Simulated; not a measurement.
# The vacancy V_O in Al2O3 (R-3c) at charge +1, part 2 of 2

How does the lattice of Al2O3 (R-3c) respond to V_O at charge +1, and which states lie at the filling edge? The model is a cell of 80 host atoms with 1 O taken out.

Plane-wave PAW DFT, PBEsol; relaxation and single points of a defect supercell at fixed charge in a uniform background.

So far: Set-up; Geometry, PBEsol.

**3. Single point**

Level of this step: plane-wave PAW DFT, PBEsol; single point of a charged defect supercell on the structure relaxed with PBEsol.

The relaxed structure is kept and the sampling changed to a 2×2×2 shifted mesh. This run also reports how far each state near the gap is spread, and the spin density at the nuclei.

The sampling is now a 2×2×2 shifted mesh.

Contents of qp1_M1.point/input.yaml:

```yaml
crystal:
  checkpoint: "../qp1_M1.relax.run"
  host: checkpoint
total_charge: 1
basis:
  ecutwfc: 420
  xc_grid: 2
hamiltonian:
  xc: pbesol
kpoints:
  mp_grid: { grid: [2, 2, 2], shift: [0.5, 0.5, 0.5] }
magnetization:
  spin_polarized: true
  initial_magnetization: 1
  spin_locking: { lock_magnetization: hard }
scf:
  occupations: { method: fermi_dirac, width: 0.01 }
  max_iter: 80
output:
  forces: true
  eigenvalues: true
  charged_corrections:
    epsilon: [3.3, 3.3, 3.26]
    static_epsilon: [9.72, 9.72, 11.81]
    defect_position: [0.625, 0.278073, 0.471927]
  eigenstates: { localisation: true }
  populations: true
  efg: {}
checkpoint:
  read: "../qp1_M1.relax.run"
  write: "../qp1_M1.point.run"
  compress: false
  write_wavefunctions: false
  write_every: 100000
```

Started as:

```
> dft run input.yaml --threads 8 --pin off --max-ram 22609MiB --backend cpu --events-out ev --progress --plain --runs-dir out
```

Numbers of over 12 decimals in the logs are rounded to 6 here.

Output:

```text
[...]
crystal.checkpoint: the structure is that of <dir>, a `relax` run, at its step 5: its result, under pbesol at a charge of 1 e; 79 atoms read, 0 with a starting moment; crystal.structure_sha256 for this input is
[...]
Crystal: 79 atoms, lattice volume = 684.980 Å³
Basis set: ecut = 420 eV, 13367 PW (Γ), exchange–correlation on 144×144×144 points (8 copies of the dense FFT grid, shifted against one another)
Bands: 268, of which v1, the nominal top of the filled ones, is band 189 counted from 1 (188 counted from 0)
Symmetry: 1 space group operations
[...]
k-points: 4 of 8 (time reversal used)
[...]
Stability of the state it starts from, as read at its close in the collinear treatment: not read negative (Ritz values of 1 − χ₀K, real part plus size of imaginary part, from 1.1 to 1.5, by its mixing steps under no symmetry); [...]
Starting moments: Σ|m| = 1 μB on 79 of 79 sites; this step starts from the density that it was given
[...]
iter 1 solved again at ethr=3.44e-7 eV; its pass at ethr=3.10e-3 eV (dr2=1.30e-3 eV) is discarded
[...]
SCF iter   7: F=-43276.011218 eV  HF=-43276.011218 eV  |F-HF|=5.24e-10  |Δ(HF+E_count)|=   1.70e-8  Δρ=3.74e-7 (↑3.11e-7 ↓3.74e-7)  dr2=1.93e-9  dr2_m=1.94e-10  M=1.000 μB ∫|m|=1.025 μB  ethr=7.38e-12  ⟨swp⟩=3.0  Hψ=4523  notcnv=0
SCF 1 converged in 7 iterations: F = -43276.011218 eV  dr2 = 1.93e-9
[...]
SCF converged after 7 iterations
[...]
Magnetization: 1.0000 μB (189.0000 up, 188.0000 down)
Absolute magnetization: 1.0284 μB (∫|ρ↑−ρ↓|, with the PAW one-centre terms)
[...]
Per-site moments (μB) at R_I (Å): [(0.000141813, 0.761812), (0.018608, 0.760105), (8.18509126432519e-5, 0.765747), [... 76 left out ...]
Free energy (F): -43276.011218 eV
[...]
Internal energy: -43276.011218 eV  (E = F + TS)
E sigma→0 (E₀):  -43276.011218 eV
Fermi energy:    10.595733 (↑ 11.917319, ↓ 9.291083) eV
[...]
--- Forces (eV/Å), atoms counted from 1 ---
  atom   1  Al     0.00215859    -0.00170435     0.00800406
  atom   2  Al     0.04836097    -0.00193150     0.02037266
  [... 13 atoms left out ...]
  atom  16  O     -0.00006958    -0.02673546    -0.00612266
  [... 1 atom left out ...]
  atom  18  O     -0.01381897    -0.00000513    -0.01065484
  [... 22 atoms left out ...]
  atom  41  Al    -0.02030572    -0.03913480    -0.01793832
  [... 3 atoms left out ...]
  atom  45  O      0.01638882     0.00387148    -0.00832516
  [... 6 atoms left out ...]
  atom  52  Al    -0.01642403     0.02071792     0.02332765
  atom  53  Al    -0.01279944     0.02087597    -0.02295164
  [... 2 atoms left out ...]
  atom  56  O     -0.01001003    -0.01022929     0.00755154
  atom  57  O      0.00436591     0.01180239     0.00576176
  [... 21 atoms left out ...]
  atom  79  O      0.02255858    -0.01046009     0.00671287
  max |Σ_I F_I| component: 4.27e-6 eV/Å
--- PAW observables at the nuclei: V_zz in 10²¹ V/m², potentials from the cell's mean, atoms counted from 1 ---
  [... 2 lines on atoms farther from the defect left out ...]
  atom   2  Al V_zz =    +2.264204   η = 0.2690   by run symmetry: allowed
            electrostatic potential = -1231.149601 V   contact ρ = 10037.817528 e/Å³   contact ρ_s (e/Å³): all electrons +0.906637, valence +0.922717
  [... 26 lines on atoms farther from the defect left out ...]
  atom  16  O  V_zz =    -4.186282   η = 0.3493   by run symmetry: allowed
[...]
atom  18  O  V_zz =    -4.627998   η = 0.6764   by run symmetry: allowed
[...]
atom  41  Al V_zz =    +2.259536   η = 0.2699   by run symmetry: allowed
[...]
atom  45  O  V_zz =    -3.545031   η = 0.6315   by run symmetry: allowed
[...]
atom  52  Al V_zz =    +1.596838   η = 0.2382   by run symmetry: allowed
[...]
atom  53  Al V_zz =    +1.594318   η = 0.2353   by run symmetry: allowed
[...]
atom  56  O  V_zz =    -3.546380   η = 0.6307   by run symmetry: allowed
[...]
atom  57  O  V_zz =    -4.625914   η = 0.6771   by run symmetry: allowed
[...]
atom  79  O  V_zz =    -4.182104   η = 0.3498   by run symmetry: allowed
[...]
F Makov-Payne    = n/a  (the rows are of the electrons' constant alone; dft place-levels tells what screens the charge)
[...]
--- Band table (eV; the first three rows and the last of 8) ---
[...]
[... further k-points left out ...]
--- Löwdin populations: 79 sites ---
  site symbol       q [e]    m [muB]
     0     Al      1.7241     0.0014
     1     Al      1.8339     0.2107
  [... 13 atoms left out ...]
    15      O      6.7643     0.0290
  [... 1 atom left out ...]
    17      O      6.7642     0.0290
  [... 22 atoms left out ...]
    40     Al      1.8343     0.2113
  [... 3 atoms left out ...]
    44      O      6.7736     0.0143
  [... 6 atoms left out ...]
    51     Al      1.7741     0.1056
    52     Al      1.7743     0.1058
  [... 2 atoms left out ...]
    55      O      6.7735     0.0143
    56      O      6.7642     0.0291
  [... 21 atoms left out ...]
    78      O      6.7643     0.0290
  spilling = 0.008149 (of n_electrons = 377.000000)
```

It took 85 s on 8 threads of Arm Neoverse V2, shared host; peak memory 6.4 GiB; 9.4 min of CPU time.

Under PBEsol at a 2×2×2 shifted mesh the largest force component on this structure is 0.05 eV/Å.

From eigenstates.tsv, first k-point; energies on the run's zero. The participation number counts the atoms that a state is spread over, of 79; bands count from 0.

| spin | band | energy (eV) | occupation | participation | largest share on | share |
| --- | --- | --- | --- | --- | --- | --- |
| down | 182 | 7.147 | 1.00 | 33.2 | O38 | 0.07 |
| down | 183 | 7.155 | 1.00 | 36.5 | O35 | 0.06 |
| down | 184 | 7.187 | 1.00 | 42.5 | O5 | 0.04 |
| down | 185 | 7.202 | 1.00 | 33.7 | O74 | 0.06 |
| down | 186 | 7.347 | 1.00 | 43.8 | O39 | 0.04 |
| down | 187 | 7.352 | 1.00 | 47.1 | O69 | 0.03 |
| down | 188 | 11.225 | 0.00 | 11.1 | Al41 | 0.17 |
| down | 189 | 13.994 | 0.00 | 75.8 | Al41 | 0.02 |
| down | 190 | 14.964 | 0.00 | 16.8 | Al2 | 0.14 |
| down | 191 | 15.321 | 0.00 | 34.7 | Al2 | 0.09 |
| down | 192 | 15.414 | 0.00 | 20.0 | Al41 | 0.10 |
| up | 183 | 7.150 | 1.00 | 38.4 | O35 | 0.06 |
| up | 184 | 7.181 | 1.00 | 41.7 | O66 | 0.04 |
| up | 185 | 7.197 | 1.00 | 33.4 | O74 | 0.06 |
| up | 186 | 7.341 | 1.00 | 43.1 | O39 | 0.04 |
| up | 187 | 7.346 | 1.00 | 46.4 | O69 | 0.03 |
| up | 188 | 9.858 | 1.00 | 10.4 | Al41 | 0.18 |
| up | 189 | 13.868 | 0.00 | 61.5 | Al2 | 0.05 |
| up | 190 | 14.309 | 0.00 | 11.7 | Al2 | 0.19 |
| up | 191 | 14.772 | 0.00 | 12.6 | Al53 | 0.14 |
| up | 192 | 15.099 | 0.00 | 37.3 | Al52 | 0.06 |
| up | 193 | 15.642 | 0.00 | 44.0 | Al52 | 0.07 |

Under PBEsol at the first k-point of a 2×2×2 shifted mesh, the highest filled state is spin up, spread over 10 of 79 atoms, and the lowest empty one, 1.37 eV above it, is spin down, spread over 11 of 79 atoms.

Valence electrons by atom (Löwdin), nearest atoms first, with the excess over far atoms of the same element, which can also hold differences between inequivalent host sites (the log counts sites from 0):

| atom | distance from the centre (Å) | electrons | excess |
| --- | --- | --- | --- |
| Al41 | 1.97 | 1.834 | 0.107 |
| Al2 | 1.98 | 1.834 | 0.107 |
| Al53 | 2.08 | 1.774 | 0.047 |
| Al52 | 2.08 | 1.774 | 0.047 |
| O79 | 2.47 | 6.764 | -0.010 |
| O16 | 2.47 | 6.764 | -0.010 |
| O57 | 2.60 | 6.764 | -0.010 |
| O18 | 2.60 | 6.764 | -0.010 |

The atoms' spheres hold 0.27 of the 1 μB, none over 0.03 μB.

Contact couplings A = (2/3) μ0 ge μB gN μN ρs / (2S h), for each element's most abundant magnetic isotope:

| atom | isotope | distance from the centre (Å) | contact spin density (e/Å³) | A (MHz) |
| --- | --- | --- | --- | --- |
| Al41 | 27Al | 1.97 | 0.912 | 157.5 |
| Al2 | 27Al | 1.98 | 0.907 | 156.6 |
| Al53 | 27Al | 2.08 | 0.213 | 36.8 |
| Al52 | 27Al | 2.08 | 0.212 | 36.6 |
| O57 | 17O | 2.60 | 0.275 | -24.7 |
| O18 | 17O | 2.60 | 0.274 | -24.6 |
| O79 | 17O | 2.47 | 0.247 | -22.2 |
| O16 | 17O | 2.47 | 0.247 | -22.2 |
| O64 | 17O | 2.71 | 0.151 | -13.5 |
| O47 | 17O | 2.71 | 0.150 | -13.5 |

**4. Results**

```
charge                                                                 : +1
total moment                                                           : 1.00 μB, locked in the input
energy gained in the first finished relaxation of this state as set up : 2.45 eV, from the randomly displaced start
largest displacement from the ideal sites                              : 0.11 Å
atoms nearest to the centre                                            : Al 1.97, Al 1.98, Al 2.08, Al 2.08, O 2.47, O 2.47 Å
correction by place-levels, image charge and alignment (PBEsol)        : 0.09 eV
highest filled state at the first k-point                              : spin up, spread over 10 of 79 atoms
lowest empty state at the first k-point                                : 1.37 eV above it, spin down, spread over 11 of 79 atoms
largest contact hyperfine coupling                                     : 158 MHz (27Al, Al41)
```

**Reading.** At charge +1 the cell relaxes by 2.45 eV from its start (a figure that depends in part on that start) in its first finished relaxation; after the last one (PBEsol) atoms stand up to 0.11 Å from the ideal sites; at the first k-point the highest filled state is spread over 10 of 79 atoms and the lowest empty one lies 1.37 eV above it. place-levels (PBEsol) holds charge +1 at 1 μB, and puts (+2/+1) at 2.35 eV and (+1/0) at 2.80 eV above the valence top, with a gap of 6.03 eV. The energy fell by 2.449 eV from the randomly displaced start; against the sites as typed, Al2 ends farthest off, by 0.11 Å, once the mean shift is taken out. Against a neutral run at the same places, place-levels reads the difference in charge as narrow (0.92 Å where it is widest against the cell, wide from 1.36 Å); the carrier so read can be that of either run. Limits: PBEsol makes the gap too small and tends to spread out bound carriers.

[Logs are printed without paths, hosts, clocks, repeated set-up lines and the standing remarks that a program may print on its own settings, such as how far it seeks lower states.]

[Hosts, paths, dates, database ids (printed as entryN), source tags and the programs' standing remarks are cut or masked in the printed files.]

[A defect's name tells the site on which it was built; relaxed atoms can leave that site.]

[For some hosts the program warned that the k-mesh of the response run may be too coarse for force constants and the static dielectric constant; such warnings are not shown here.]
